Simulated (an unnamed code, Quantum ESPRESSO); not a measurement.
# BaO2: band edges in two programs, part 2 of 5

Aim: do two plane-wave programs agree on the gap, masses and deformation potentials of BaO2?

Quantum ESPRESSO 7.5 and the unnamed code; DFT LDA, scalar-relativistic, plane waves, GBRV ultrasoft pseudopotentials (the session's first sound run).

So far, gap on the ground-state mesh (eV): step 2 (ground state, Quantum ESPRESSO) 1.66.

## 3. Bands over the whole zone, Quantum ESPRESSO

A mesh of 12×12×12 points at fixed density shows where the extrema lie and feeds the interpolation.

File nscf.in:

```
 &control
  verbosity = 'high'
    calculation='nscf',
    prefix='x',
    outdir='./tmp',
    pseudo_dir='./pseudo',
 /
 &system
  nbnd = 20
    ibrav=0,
    nat=3,
    ntyp=2,
    ecutwfc=45.0,
    ecutrho=270.0,
    occupations='fixed',
 /
 &electrons
  diago_full_acc = .true.
  diago_thr_init = 1.0d-9
    conv_thr=1.0d-12,
    mixing_beta=0.7,
    electron_maxstep=100,
 /
ATOMIC_SPECIES
 Ba    137.3270  Ba.upf
 O      15.9990  O.upf
CELL_PARAMETERS angstrom
     1.954274262   -3.408227219    0.000000000
     1.954274262    3.408227219    0.000000000
     0.000000000    0.000000000    3.460118279
ATOMIC_POSITIONS crystal
 Ba     0.000000000   0.000000000   0.000000000
 O      0.391342786   0.608657214   0.500000000
 O      0.608657214   0.391342786   0.500000000
K_POINTS automatic
 12 12 12 0 0 0
```

Launch:

```console
OMP_NUM_THREADS=1 mpirun -n 4 pw.x -nk 4 -in nscf.in > nscf.out
```

The program printed:

```text
[banner, memory and clock lines left out]
Program PWSCF v.7.5

     Atomic positions and unit cell read from directory:
     ./tmp/x.save/

     Message from routine setup:
     using ibrav=0 with symmetry is DISCOURAGED, use correct ibrav instead

     G-vector sticks info

     bravais-lattice index     =            0
     lattice parameter (alat)  =       7.4243  a.u.
     unit-cell volume          =     311.0510 (a.u.)^3
     number of atoms/cell      =            3
     number of atomic types    =            2
     number of electrons       =        22.00
     number of Kohn-Sham states=           20
     kinetic-energy cutoff     =      45.0000  Ry
     charge density cutoff     =     270.0000  Ry
     Exchange-correlation= SLA  PZ   NOGX NOGC
                           (   1   1   0   0   0   0   0)

     celldm(1)=   7.424291  celldm(2)=   0.000000  celldm(3)=   0.000000
     celldm(4)=   0.000000  celldm(5)=   0.000000  celldm(6)=   0.000000

     crystal axes: (cart. coord. in units of alat)
               a(1) = (   0.497427  -0.867506   0.000000 )
               a(2) = (   0.497427   0.867506   0.000000 )
               a(3) = (   0.000000   0.000000   0.880714 )

     reciprocal axes: (cart. coord. in units 2 pi/alat)
               b(1) = (  1.005173 -0.576365  0.000000 )
               b(2) = (  1.005173  0.576365 -0.000000 )
               b(3) = ( -0.000000  0.000000  1.135443 )

     PseudoPot. # 1 for Ba read from file:
     ./pseudo/Ba.upf
     Pseudo is Ultrasoft + core correction, Zval = 10.0
     Using radial grid of  907 points,  7 beta functions with:
                l(1) =   0
                l(2) =   0
                l(3) =   1
                l(4) =   1
                l(5) =   2
                l(6) =   2
                l(7) =   3
     Q(r) pseudized with  6 coefficients,  rinner =    1.700   1.700   1.700
                                                       1.700   1.700   1.700
                                                       1.700

     PseudoPot. # 2 for O  read from file:
     ./pseudo/O.upf
     Pseudo is Ultrasoft + core correction, Zval =  6.0
     Using radial grid of  737 points,  5 beta functions with:
                l(1) =   0
                l(2) =   0
                l(3) =   1
                l(4) =   1
                l(5) =   2
     Q(r) pseudized with  8 coefficients,  rinner =    0.900   0.900   0.900
                                                       0.900   0.900

     atomic species   valence    mass     pseudopotential
     Ba               10.00   137.32700     Ba( 1.00)
     O                 6.00    15.99900     O ( 1.00)

      8 Sym. Ops., with inversion, found

   Cartesian axes

     site n.     atom                  positions (alat units)
         1        Ba     tau(   1) = (   0.0000000   0.0000000   0.0000000  )
         2        O      tau(   2) = (   0.4974270   0.1885215   0.4403569  )
         3        O      tau(   3) = (   0.4974270  -0.1885215   0.4403569  )

   Crystallographic axes

     site n.     atom                  positions (cryst. coord.)
         1        Ba     tau(   1) = (  0.0000000  0.0000000  0.0000000  )
         2        O      tau(   2) = (  0.3913428  0.6086572  0.5000000  )
         3        O      tau(   3) = (  0.6086572  0.3913428  0.5000000  )

     number of k points=   301
                       cart. coord. in units 2pi/alat
        k(    1) = (   0.0000000   0.0000000   0.0000000), wk =   0.0011574
        k(    2) = (   0.0000000   0.0000000   0.0946202), wk =   0.0023148
        k(    3) = (   0.0000000   0.0000000   0.1892404), wk =   0.0023148
        k(    4) = (   0.0000000   0.0000000   0.2838607), wk =   0.0023148
        k(    5) = (   0.0000000   0.0000000   0.3784809), wk =   0.0023148
        k(    6) = (   0.0000000   0.0000000   0.4731011), wk =   0.0023148
        [...]

                       cryst. coord.
        k(    1) = (   0.0000000   0.0000000   0.0000000), wk =   0.0011574
        k(    2) = (   0.0000000   0.0000000   0.0833333), wk =   0.0023148
        k(    3) = (   0.0000000   0.0000000   0.1666667), wk =   0.0023148
        k(    4) = (   0.0000000   0.0000000   0.2500000), wk =   0.0023148
        k(    5) = (   0.0000000   0.0000000   0.3333333), wk =   0.0023148
        k(    6) = (   0.0000000   0.0000000   0.4166667), wk =   0.0023148
        [...]

     Dense  grid:    23345 G-vectors     FFT dimensions: (  40,  40,  36)

     Smooth grid:    12655 G-vectors     FFT dimensions: (  32,  32,  27)

     Check: negative core charge=   -0.000002

     The potential is recalculated from file :
     ./tmp/x.save/charge-density

     negative rho (up, down):  8.786E-02 0.000E+00
     Starting wfcs are   21 randomized atomic wfcs

     Band Structure Calculation
     Davidson diagonalization with overlap

     Computing kpt #:     1  of    76 on this pool

     Computing kpt #:     2  of    76 on this pool

     Computing kpt #:     3  of    76 on this pool

     Computing kpt #:     4  of    76 on this pool

     Computing kpt #:     5  of    76 on this pool

     Computing kpt #:     6  of    76 on this pool

     Computing kpt #:     7  of    76 on this pool

     Computing kpt #:     8  of    76 on this pool

     Computing kpt #:     9  of    76 on this pool

     Computing kpt #:    10  of    76 on this pool

     Computing kpt #:    11  of    76 on this pool

     Computing kpt #:    12  of    76 on this pool

     Computing kpt #:    13  of    76 on this pool

     Computing kpt #:    14  of    76 on this pool

     Computing kpt #:    15  of    76 on this pool

     Computing kpt #:    16  of    76 on this pool

[...]
Computing kpt #:    69  of    76 on this pool

     Computing kpt #:    70  of    76 on this pool

     Computing kpt #:    71  of    76 on this pool

     Computing kpt #:    72  of    76 on this pool

     Computing kpt #:    73  of    76 on this pool

     Computing kpt #:    74  of    76 on this pool

     Computing kpt #:    75  of    76 on this pool

     Computing kpt #:    76  of    76 on this pool

     ethr =  1.00E-09,  avg # of iterations = 42.9

     End of band structure calculation

          k = 0.0000 0.0000 0.0000 (  1583 PWs)   bands (ev):

   -16.9615 -11.0980  -4.2642  -1.7710  -1.3411  -1.2826   3.0427   6.0030
     6.5068   7.7403   9.5166  11.3466  14.3918  14.5263  15.7522  16.2290
    17.9174  18.0050  18.7079  18.7337

          k = 0.0000 0.0000 0.0946 (  1582 PWs)   bands (ev):

   -16.9354 -11.1298  -4.2538  -1.7352  -1.4159  -1.2747   3.0646   5.8656
     6.3898   7.7713   9.4654  11.5841  14.3139  14.5481  15.9644  16.1024
    18.0174  18.0705  18.1488  18.9330

          k = 0.0000 0.0000 0.1892 (  1588 PWs)   bands (ev):

   -16.8621 -11.2198  -4.2251  -1.6337  -1.6058  -1.2531   3.1250   5.5120
     6.0753   7.8583   9.3314  12.2131  14.0832  14.5659  15.7774  16.6258
    17.6304  18.2516  18.2786  18.9042

          k = 0.0000 0.0000 0.2839 (  1580 PWs)   bands (ev):

   -16.7572 -11.3503  -4.1853  -1.8350  -1.4858  -1.2236   3.2114   5.0667
     5.6541   7.9839   9.1609  12.9453  13.7371  14.7060  15.3661  17.2606
    17.6081  18.4866  18.6101  18.8716

     [... levels at further points cut ...]
          k =-1.0052 0.0000-0.5677 (  1588 PWs)   bands (ev):

   -16.3920 -11.3528  -5.0836  -2.3377  -2.2704  -1.3935   4.0344   4.3850
     4.8968   8.8800   9.6911  12.1590  16.1136  16.2162  18.3734  18.4883
    18.5875  18.6059  19.2201  19.2495

     highest occupied, lowest unoccupied level (ev):     9.6911   11.3466

     XML data file, pseudopotentials, collected wavefunctions
```

This step gave:

| Property | Result |
| --- | --- |
| gap on the band mesh | 1.656 eV |

## 4. Effective masses, Quantum ESPRESSO

Central differences along 13 directions give the curvature at each extremum. Two step lengths are used, which the caption names.

bands.in, as its differences from nscf.in of step 3:

```diff
@@ -2,3 +2,3 @@
   verbosity = 'high'
-    calculation='nscf',
+    calculation='bands',
     prefix='x',
@@ -34,3 +34,12 @@
  O      0.608657214   0.391342786   0.500000000
-K_POINTS automatic
- 12 12 12 0 0 0
+K_POINTS crystal
+ 265
+   0.000000000  0.000000000  0.000000000 1
+   0.002488259  0.002488259  0.000000000 1
+  -0.004339490  0.004339490  0.000000000 1
+   0.000000000  0.000000000  0.004405559 1
+  -0.001309018  0.004827948  0.000000000 1
+   0.004827948 -0.001309018  0.000000000 1
+   0.001759465  0.001759465  0.003115201 1
+   0.001759465  0.001759465 -0.003115201 1
+      [... 257 more points cut here ...]
```

Launch:

```console
OMP_NUM_THREADS=1 mpirun -n 4 pw.x -nk 4 -in bands.in > bands.out
```

The program printed:

```text
[banner, memory and clock lines left out]
Program PWSCF v.7.5

     Atomic positions and unit cell read from directory:
     ./tmp/x.save/

     Message from routine setup:
     using ibrav=0 with symmetry is DISCOURAGED, use correct ibrav instead

     G-vector sticks info

     bravais-lattice index     =            0
     lattice parameter (alat)  =       7.4243  a.u.
     unit-cell volume          =     311.0510 (a.u.)^3
     number of atoms/cell      =            3
     number of atomic types    =            2
     number of electrons       =        22.00
     number of Kohn-Sham states=           20
     kinetic-energy cutoff     =      45.0000  Ry
     charge density cutoff     =     270.0000  Ry
     Exchange-correlation= SLA  PZ   NOGX NOGC
                           (   1   1   0   0   0   0   0)

     celldm(1)=   7.424291  celldm(2)=   0.000000  celldm(3)=   0.000000
     celldm(4)=   0.000000  celldm(5)=   0.000000  celldm(6)=   0.000000

     crystal axes: (cart. coord. in units of alat)
               a(1) = (   0.497427  -0.867506   0.000000 )
               a(2) = (   0.497427   0.867506   0.000000 )
               a(3) = (   0.000000   0.000000   0.880714 )

     reciprocal axes: (cart. coord. in units 2 pi/alat)
               b(1) = (  1.005173 -0.576365  0.000000 )
               b(2) = (  1.005173  0.576365 -0.000000 )
               b(3) = ( -0.000000  0.000000  1.135443 )

     PseudoPot. # 1 for Ba read from file:
     ./pseudo/Ba.upf
     Pseudo is Ultrasoft + core correction, Zval = 10.0
     Using radial grid of  907 points,  7 beta functions with:
                l(1) =   0
                l(2) =   0
                l(3) =   1
                l(4) =   1
                l(5) =   2
                l(6) =   2
                l(7) =   3
     Q(r) pseudized with  6 coefficients,  rinner =    1.700   1.700   1.700
                                                       1.700   1.700   1.700
                                                       1.700

     PseudoPot. # 2 for O  read from file:
     ./pseudo/O.upf
     Pseudo is Ultrasoft + core correction, Zval =  6.0
     Using radial grid of  737 points,  5 beta functions with:
                l(1) =   0
                l(2) =   0
                l(3) =   1
                l(4) =   1
                l(5) =   2
     Q(r) pseudized with  8 coefficients,  rinner =    0.900   0.900   0.900
                                                       0.900   0.900

     atomic species   valence    mass     pseudopotential
     Ba               10.00   137.32700     Ba( 1.00)
     O                 6.00    15.99900     O ( 1.00)

      8 Sym. Ops., with inversion, found

   Cartesian axes

     site n.     atom                  positions (alat units)
         1        Ba     tau(   1) = (   0.0000000   0.0000000   0.0000000  )
         2        O      tau(   2) = (   0.4974270   0.1885215   0.4403569  )
         3        O      tau(   3) = (   0.4974270  -0.1885215   0.4403569  )

   Crystallographic axes

     site n.     atom                  positions (cryst. coord.)
         1        Ba     tau(   1) = (  0.0000000  0.0000000  0.0000000  )
         2        O      tau(   2) = (  0.3913428  0.6086572  0.5000000  )
         3        O      tau(   3) = (  0.6086572  0.3913428  0.5000000  )

     number of k points=   265
                       cart. coord. in units 2pi/alat
        k(    1) = (   0.0000000   0.0000000   0.0000000), wk =   0.0075472
        k(    2) = (   0.0050023  -0.0000000   0.0000000), wk =   0.0075472
        k(    3) = (   0.0000000   0.0050023   0.0000000), wk =   0.0075472
        k(    4) = (   0.0000000   0.0000000   0.0050023), wk =   0.0075472
        k(    5) = (   0.0035371   0.0035371   0.0000000), wk =   0.0075472
        k(    6) = (   0.0035371  -0.0035371   0.0000000), wk =   0.0075472
        [...]

                       cryst. coord.
        k(    1) = (   0.0000000   0.0000000   0.0000000), wk =   0.0075472
        k(    2) = (   0.0024883   0.0024883   0.0000000), wk =   0.0075472
        k(    3) = (  -0.0043395   0.0043395   0.0000000), wk =   0.0075472
        k(    4) = (   0.0000000   0.0000000   0.0044056), wk =   0.0075472
        k(    5) = (  -0.0013090   0.0048279   0.0000000), wk =   0.0075472
        k(    6) = (   0.0048279  -0.0013090   0.0000000), wk =   0.0075472
        [...]

     Dense  grid:    23345 G-vectors     FFT dimensions: (  40,  40,  36)

     Smooth grid:    12655 G-vectors     FFT dimensions: (  32,  32,  27)

     Check: negative core charge=   -0.000002

     The potential is recalculated from file :
     ./tmp/x.save/charge-density

     negative rho (up, down):  8.786E-02 0.000E+00
     Starting wfcs are   21 randomized atomic wfcs

     Band Structure Calculation
     Davidson diagonalization with overlap

     Computing kpt #:     1  of    67 on this pool

     Computing kpt #:     2  of    67 on this pool

     Computing kpt #:     3  of    67 on this pool

     Computing kpt #:     4  of    67 on this pool

     Computing kpt #:     5  of    67 on this pool

     Computing kpt #:     6  of    67 on this pool

     Computing kpt #:     7  of    67 on this pool

     Computing kpt #:     8  of    67 on this pool

     Computing kpt #:     9  of    67 on this pool

     Computing kpt #:    10  of    67 on this pool

     Computing kpt #:    11  of    67 on this pool

     Computing kpt #:    12  of    67 on this pool

     Computing kpt #:    13  of    67 on this pool

     Computing kpt #:    14  of    67 on this pool

     Computing kpt #:    15  of    67 on this pool

     Computing kpt #:    16  of    67 on this pool

[...]
Computing kpt #:    60  of    67 on this pool

     Computing kpt #:    61  of    67 on this pool

     Computing kpt #:    62  of    67 on this pool

     Computing kpt #:    63  of    67 on this pool

     Computing kpt #:    64  of    67 on this pool

     Computing kpt #:    65  of    67 on this pool

     Computing kpt #:    66  of    67 on this pool

     Computing kpt #:    67  of    67 on this pool

     ethr =  1.00E-09,  avg # of iterations = 34.0

     End of band structure calculation

          k = 0.0000 0.0000 0.0000 (  1583 PWs)   bands (ev):

   -16.9615 -11.0980  -4.2642  -1.7710  -1.3411  -1.2826   3.0427   6.0030
     6.5068   7.7403   9.5166  11.3466  14.3918  14.5263  15.7522  16.2290
    17.9174  18.0050  18.7079  18.7337

          k = 0.0050-0.0000 0.0000 (  1579 PWs)   bands (ev):

   -16.9615 -11.0981  -4.2642  -1.7709  -1.3410  -1.2828   3.0428   6.0027
     6.5065   7.7406   9.5166  11.3471  14.3918  14.5265  15.7529  16.2281
    17.9178  18.0058  18.7081  18.7328

          k = 0.0000 0.0050 0.0000 (  1579 PWs)   bands (ev):

   -16.9615 -11.0980  -4.2644  -1.7711  -1.3410  -1.2828   3.0432   6.0029
     6.5066   7.7408   9.5165  11.3469  14.3771  14.5412  15.7518  16.2292
    17.9172  18.0055  18.7077  18.7319

          k = 0.0000 0.0000 0.0050 (  1583 PWs)   bands (ev):

   -16.9614 -11.0981  -4.2641  -1.7709  -1.3413  -1.2826   3.0428   6.0026
     6.5065   7.7404   9.5165  11.3473  14.3916  14.5264  15.7527  16.2286
    17.9177  18.0052  18.6885  18.7529

     [... levels at further points cut ...]
          k = 0.0108-0.0108-0.0108 (  1582 PWs)   bands (ev):

   -16.9607 -11.0989  -4.2654  -1.7704  -1.3415  -1.2840   3.0457   5.9998
     6.5024   7.7439   9.5150  11.3529  14.3371  14.5821  15.7565  16.2242
    17.9198  18.0110  18.6510  18.7773

     XML data file, pseudopotentials, collected wavefunctions
```

This step gave:

```yaml
gap: 1.656 eV
least_direct_gap_at_the_extrema: 1.83 eV
```

Principal masses from central differences at 0.008 and 0.03 1/Å; none where several bands meet, where no mass tensor could be fitted or where the gap at the point is too small for a parabola; 0.04 and 0.08 1/Å away from Γ, extrapolated to zero step, since the plane-wave count jumps with k. Band extrema:

| band | point | k1 | k2 | k3 | valleys in the zone | degeneracy | E - E_VBM (eV) | direct gap there (eV) | m1 (m_e) | m2 (m_e) | m3 (m_e) | DOS mass of one valley (m_e) | conductivity mass (m_e) | non-parabolicity (1/eV) |
| --- | --- | --- | --- | --- | --- | --- | --- | --- | --- | --- | --- | --- | --- | --- |
| conduction | Γ | 0 | 0 | 0 | 1 | 1 | 1.656 | 1.83 | 0.357 | 0.583 | 1.02 | 0.596 | 0.545 | - |
| conduction | T | -0.5 | 0.5 | -0.5 | 1 | 1 | 2.468 | 2.468 | 0.325 | 0.46 | 0.828 | 0.498 | 0.464 | - |
| conduction | S | 0 | -0.5 | 0 | 2 | 1 | 2.632 | 3.026 | 0.32 | 0.542 | 0.829 | 0.524 | 0.486 | - |
| valence | T | -0.5 | 0.5 | -0.5 | 1 | 1 | 0 | 2.468 | 0.462 | 1 | 6.39 | 1.44 | 0.904 | - |
| valence | Γ | 0 | 0 | 0 | 1 | 1 | -0.1745 | 1.83 | 1.6 | 1.65 | 7.39 | 2.69 | 2.2 | - |

Cartesian directions of the cell. Directional masses, by row:

```
      band  point  branch from the edge  offset from the edge (eV)  m along 100 (m_e)  m along 010 (m_e)  m along 001 (m_e)  m along 110 (m_e)  m along 101 (m_e)  m along 011 (m_e)  m along 111 (m_e)
conduction      Γ                     1                          0              0.583               1.02              0.357              0.744              0.443              0.527              0.545
conduction      T                     1                          0               0.46              0.325              0.828              0.381              0.591              0.467              0.465
conduction      S                     1                          0              0.825              0.321              0.542               0.44              0.654              0.403              0.469
   valence      T                     1                          0              0.462                  1               6.36              0.633              0.862               1.74              0.904
   valence      Γ                     1                          0               7.41                1.6               1.66               2.63                2.7               1.63                2.2
```

The refined gap is 1.656 eV, within a few meV of the value on the ground-state mesh. Spin–orbit coupling is left out, and with these heavy atoms it can move the edges and change the masses.

[end of part 2 of 5]

[Launcher and loader lines and one remark on files are left out of these logs.]

[Logs are printed without paths, hosts, clocks, repeated set-up lines and the standing remarks that a program may print on its own settings, such as how far it seeks lower states.]

[Hosts, paths, dates, database ids (printed as entryN), source tags and the programs' standing remarks are cut or masked in the printed files.]
